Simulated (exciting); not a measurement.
Ag2S, space group Cm, S K edge of atom 5, with 2 Ag at 2.41 Å, 2 Ag at 2.50 Å and 1 Ag at 2.70 Å (5-fold, site symmetry m); the tensor is averaged over the atoms equivalent by symmetry. Method: exciting, all-electron LAPW+lo, LDA, exchange and screened direct term (singlet BSE), 4×4×2 shifted k points, 41 conduction bands, |G+q| up to 3 bohr⁻¹, full RPA screening with nempty = 75, Lorentzian half width 0.45 eV.

```xyz
6
Lattice="3.5115 -2.3613 0.0000 3.5115 2.3613 0.0000 -0.0142 0.0000 7.4342" Properties=species:S:1:pos:R:3 pbc="T T T"
Ag    7.0042    0.0000    0.0071
Ag    2.7629    0.0000    5.5672
Ag    4.2252    0.0000    1.8681
Ag    7.0129    0.0000    3.7249
S     1.5239    0.0000    1.8642
S     5.4635    0.0000    5.5760
```

Energy from the Kohn–Sham onset, core level to the lowest empty state found on the meshes used; scaled to the maximum of the polarisation mean:

| E (eV) | curve 1 | curve 2 | curve 3 |
| --- | --- | --- | --- |
| -4.0 | 0.02 | 0.02 | 0.02 |
| -3.5 | 0.03 | 0.02 | 0.02 |
| -3.0 | 0.03 | 0.03 | 0.03 |
| -2.5 | 0.04 | 0.04 | 0.04 |
| -2.0 | 0.06 | 0.05 | 0.05 |
| -1.5 | 0.09 | 0.07 | 0.07 |
| -1.0 | 0.16 | 0.11 | 0.11 |
| -0.5 | 0.34 | 0.19 | 0.19 |
| 0.0 | 0.68 | 0.42 | 0.41 |
| 0.5 | 0.76 | 0.93 | 0.85 |
| 1.0 | 0.81 | 1.00 | 1.16 |
| 1.5 | 0.70 | 0.93 | 0.97 |
| 2.0 | 0.69 | 0.84 | 0.80 |
| 2.5 | 0.91 | 0.80 | 0.68 |
| 3.0 | 0.81 | 0.69 | 0.53 |
| 3.5 | 0.57 | 0.59 | 0.42 |
| 4.0 | 0.41 | 0.41 | 0.33 |
| 4.5 | 0.34 | 0.27 | 0.26 |
| 5.0 | 0.30 | 0.26 | 0.20 |
| 5.5 | 0.25 | 0.27 | 0.19 |
| 6.0 | 0.28 | 0.22 | 0.19 |
| 6.5 | 0.26 | 0.20 | 0.21 |
| 7.0 | 0.22 | 0.18 | 0.19 |
| 7.5 | 0.21 | 0.18 | 0.18 |
| 8.0 | 0.21 | 0.20 | 0.22 |
| 8.5 | 0.23 | 0.25 | 0.28 |
| 9.0 | 0.24 | 0.31 | 0.32 |
| 9.5 | 0.30 | 0.29 | 0.33 |
| 10.0 | 0.31 | 0.28 | 0.30 |
| 10.5 | 0.30 | 0.32 | 0.33 |
| 11.0 | 0.30 | 0.40 | 0.42 |
| 11.5 | 0.28 | 0.37 | 0.42 |
| 12.0 | 0.27 | 0.34 | 0.40 |
| 12.5 | 0.27 | 0.36 | 0.36 |
| 13.0 | 0.24 | 0.29 | 0.31 |
| 13.5 | 0.22 | 0.24 | 0.28 |
| 14.0 | 0.18 | 0.18 | 0.22 |
| 14.5 | 0.17 | 0.18 | 0.19 |
| 15.0 | 0.20 | 0.25 | 0.17 |
| 15.5 | 0.22 | 0.18 | 0.16 |
| 16.0 | 0.21 | 0.15 | 0.18 |
| 16.5 | 0.19 | 0.17 | 0.17 |
| 17.0 | 0.21 | 0.18 | 0.19 |
| 17.5 | 0.18 | 0.16 | 0.16 |
| 18.0 | 0.17 | 0.14 | 0.14 |
| 18.5 | 0.17 | 0.16 | 0.16 |
| 19.0 | 0.17 | 0.17 | 0.16 |

Question: The curves are the diagonal elements of Im ε for ε ∥ x, ∥ y and ∥ z. Which is which?

Curve 1: ε ∥ x, maxima 0.8 eV (0.84), 2.6 eV (0.94) and 9.8 eV (0.31); 3 lower ones aren't listed. Curve 2: ε ∥ y, maxima 0.7 eV (1.04), 11.2 eV (0.41) and 12.4 eV (0.37); 4 lower ones aren't listed. Curve 3: ε ∥ z, maxima 1.0 eV (1.16), 9.7 eV (0.33) and 11.3 eV (0.43); 2 lower ones aren't listed. A K edge probes the empty p states along ε, which follow the bonds' lengths and directions.

Run times and hardware (exciting, LDA, LAPW, Ag2S, 6 atoms, k-mesh 4×4×2), all on 4 MPI ranks of Intel Xeon 6975P-C (Granite Rapids), shared host:

| run | empty bands | wall time |
| --- | --- | --- |
| SCF | – | 70 s |
| core-level BSE, from stored matrix elements | 41 | 14 min |

Each time is that of one step. Some steps read the files of earlier runs, which need not all be listed here.

[Banner, clock and machine lines of the logs are left out without a mark of their own.]

[Logs are printed without paths, hosts, clocks, repeated set-up lines and the standing remarks that a program may print on its own settings, such as how far it seeks lower states.]

[Hosts, paths, dates, database ids (printed as entryN), source tags and the programs' standing remarks are cut or masked in the printed files.]
